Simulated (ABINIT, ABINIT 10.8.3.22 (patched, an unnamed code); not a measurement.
**A GW run on Li3OBr (Pm-3m) in ABINIT, with inputs changed**

Aim: change inputs of a GW run on Li3OBr (Pm-3m) and see what moves.

Program: ABINIT 10.8.3.22 (patched build). Level of theory: LDA and many-body steps on it, plane waves. Results are calculated unless marked as measured.

Most raw output is cut from this account.

## 1. Set-up

Symmetry: Pm-3m, No. 221, cubic system. The conventional cell has a = 3.949 Å, b = 3.949 Å, c = 3.949 Å, α = 90.00°, β = 90.00°, γ = 90.00°. Nearest to Li lie 2 O at 1.97 Å and 8 Li at 2.79 Å and 4 Br at 2.79 Å. Nearest to Br lie 12 Li at 2.79 Å. O has 6 Li at 1.97 Å nearest. Farther neighbours and most contacts between anions are not listed.

The cell and positions are those that the Materials Project relaxed with its own functionals (PBE, PBE+U or r2SCAN), kept fixed.

## 2. Screening, 2×2×2 mesh, 51 bands, screening to 114.3 eV

This step: ABINIT 10.8.3.22 (patched build); RPA screening on LDA, plane waves, norm-conserving pseudopotentials.

The RPA dielectric matrix is built and inverted for each q.

The input, run.abi:

```
acell 3*1.0 Angstrom
rprim 
  3.948643000000 0.000000000000 0.000000000000
  0.000000000000 3.948643000000 0.000000000000
  0.000000000000 0.000000000000 3.948643000000
ntypat 3
znucl 3 35 8
natom 5
typat 1 1 1 2 3
xred 
  0.500000000000 0.000000000000 0.000000000000
  0.000000000000 0.000000000000 0.500000000000
  0.000000000000 0.500000000000 0.000000000000
  0.500000000000 0.500000000000 0.500000000000
  0.000000000000 0.000000000000 0.000000000000
pp_dirpath "pseudos"
pseudos "Li.upf, Br.upf, O.upf"
ecut 36
ngkpt 2 2 2
nshiftk 1
shiftk 0 0 0
kptopt 1
chksymbreak 0
istwfk *1
occopt 1
irdwfk 1
optdriver 3
nband 51
ecuteps 4.2
inclvkb 2
awtr 1
symchi 1
indata_prefix "in"
outdata_prefix "out"
tmpdata_prefix "tmp"
```

On the command line:

```sh
$ abinit run.abi > log
```

It took 6.4 s on 1 MPI rank of Arm Neoverse V2, shared host; peak memory 0.17 GiB.

This step gave:

| Property | Result |
| --- | --- |
| ε∞ with local fields, on this mesh, along the program's q direction | 4.457 |
| the same without local fields | 5.006 |
| plasma frequency | 22.20 eV |
| plane waves in the screening matrix | 171 |

Local fields lower ε∞ by 11 %. On a Γ-centred mesh this coarse the value itself is usually too large, while a short band sum pulls it down.

## 3. Base

The self-energy is evaluated for the states that the input lists, and the levels follow from it, in one-shot runs by the linearised quasiparticle equation.

This step: G0W0 on LDA, plane waves, norm-conserving pseudopotentials.

run.abi, as its differences from that of step 2:

```diff
@@ -26,8 +26,17 @@
 irdwfk 1
-optdriver 3
+optdriver 4
 nband 51
+gwcalctyp 0
+ecutsigx 36
+symsigma 1
+nkptgw 2
+kptgw 
+  0.5000000000 0.5000000000 0.0000000000
+  0.0000000000 0.0000000000 0.0000000000
+bdgw 
+  10 13
+  9 14
 ecuteps 4.2
-inclvkb 2
-awtr 1
-symchi 1
+irdscr 1
+ppmodel 1
 indata_prefix "in"
```

On the command line:

```sh
$ abinit run.abi > log
```

The job ended after 5.4 s (1 MPI rank; peak memory 0.19 GiB).

This step gave:

* G0W0 gap on the points computed: 5.981 eV
* starting gap on the mesh: 4.253 eV
* k of the valence top: 0.5, 0.5, 0
* k of the conduction bottom: 0.5, 0.5, 0
* Z at the valence top: 0.771
* Z at the conduction bottom: 0.838
* least direct G0W0 gap on the computed points: 5.981 eV

The gap on the mesh goes from 4.25 eV to 5.98 eV, a correction of +1.73 eV.

## 4. Broadening of the poles

run.abi, as its differences from that of step 3:

```diff
@@ -41,2 +41,3 @@
 ppmodel 1
+zcut 0.01 eV
 indata_prefix "in"
```

On the command line:

```sh
$ abinit run.abi > log
```

Elapsed: 5.4 s, on 1 MPI rank; peak memory 0.19 GiB.

This step gave:

| Property | Result |
| --- | --- |
| G0W0 gap on the points computed | 5.981 eV |
| starting gap on the mesh | 4.253 eV |
| k of the valence top | 0.5, 0.5, 0 |
| k of the conduction bottom | 0.5, 0.5, 0 |
| Z at the valence top | 0.771 |
| Z at the conduction bottom | 0.838 |
| least direct G0W0 gap on the computed points | 5.981 eV |

Against G0W0 in ABINIT (2×2×2 mesh, 51 bands, screening to 114.3 eV, Godby-Needs plasmon pole), the gap moves by +0.000 eV.

## 5. Side by side

Times are wall times on 1 MPI rank of Arm Neoverse V2, shared host, good to a factor of about two. A run's time includes the screening step that it read.

```csv
run,mesh,bands,screening cutoff (eV),DFT gap (eV),gap on the mesh (eV),direct (eV),ε∞ used,time
base,2×2×2,51,114.3,4.253,5.981,5.981,4.46,12 s
broadening of the poles,2×2×2,51,114.3,4.253,5.981,5.981,4.46,12 s
```

## 6. Results

```json
{"base": "5.981 eV", "broadening of the poles": "5.981 eV", "known limits": "not at the basis limit; no spin-orbit coupling; coarse k mesh"}
```

**Reading.** Broadening of the poles: no change against base (keys changed: zcut). Bands and cutoff are finite, so the gap is not at the basis limit. The miss can reach some tenths of an eV and take either sign; the mesh is an error of its own. In the G0W0 runs levels were corrected at 2 k points alone, so a gap called «on the mesh» is the least over those, and an edge elsewhere would be missed. The 2×2×2 mesh is coarse for this cell, which bears on the long-range parts of exchange and screening. The many-body steps are scalar-relativistic: spin-orbit coupling is not in them.

[Paths, hosts, dates, memory and timing lines, banners, echoed tables and standing remarks are left out of the program output.]

[Logs are printed without paths, hosts, clocks, repeated set-up lines and the standing remarks that a program may print on its own settings, such as how far it seeks lower states.]

[Runs of the session that timed out or met a known fault of the program may be left out.]

[Hosts, paths, dates, database ids (printed as entryN), source tags and the programs' standing remarks are cut or masked in the printed files.]

[G0W0 gaps are taken among the corrected bands and points alone; a level outside them can change the order at an edge.]

[Where the unnamed code stands beside ABINIT at settings called matched, ABINIT's density can come from a denser mesh and the files from another edition; pairs whose starting gaps differed by over 0.03 eV were left out, so agreement reads better than it is.]
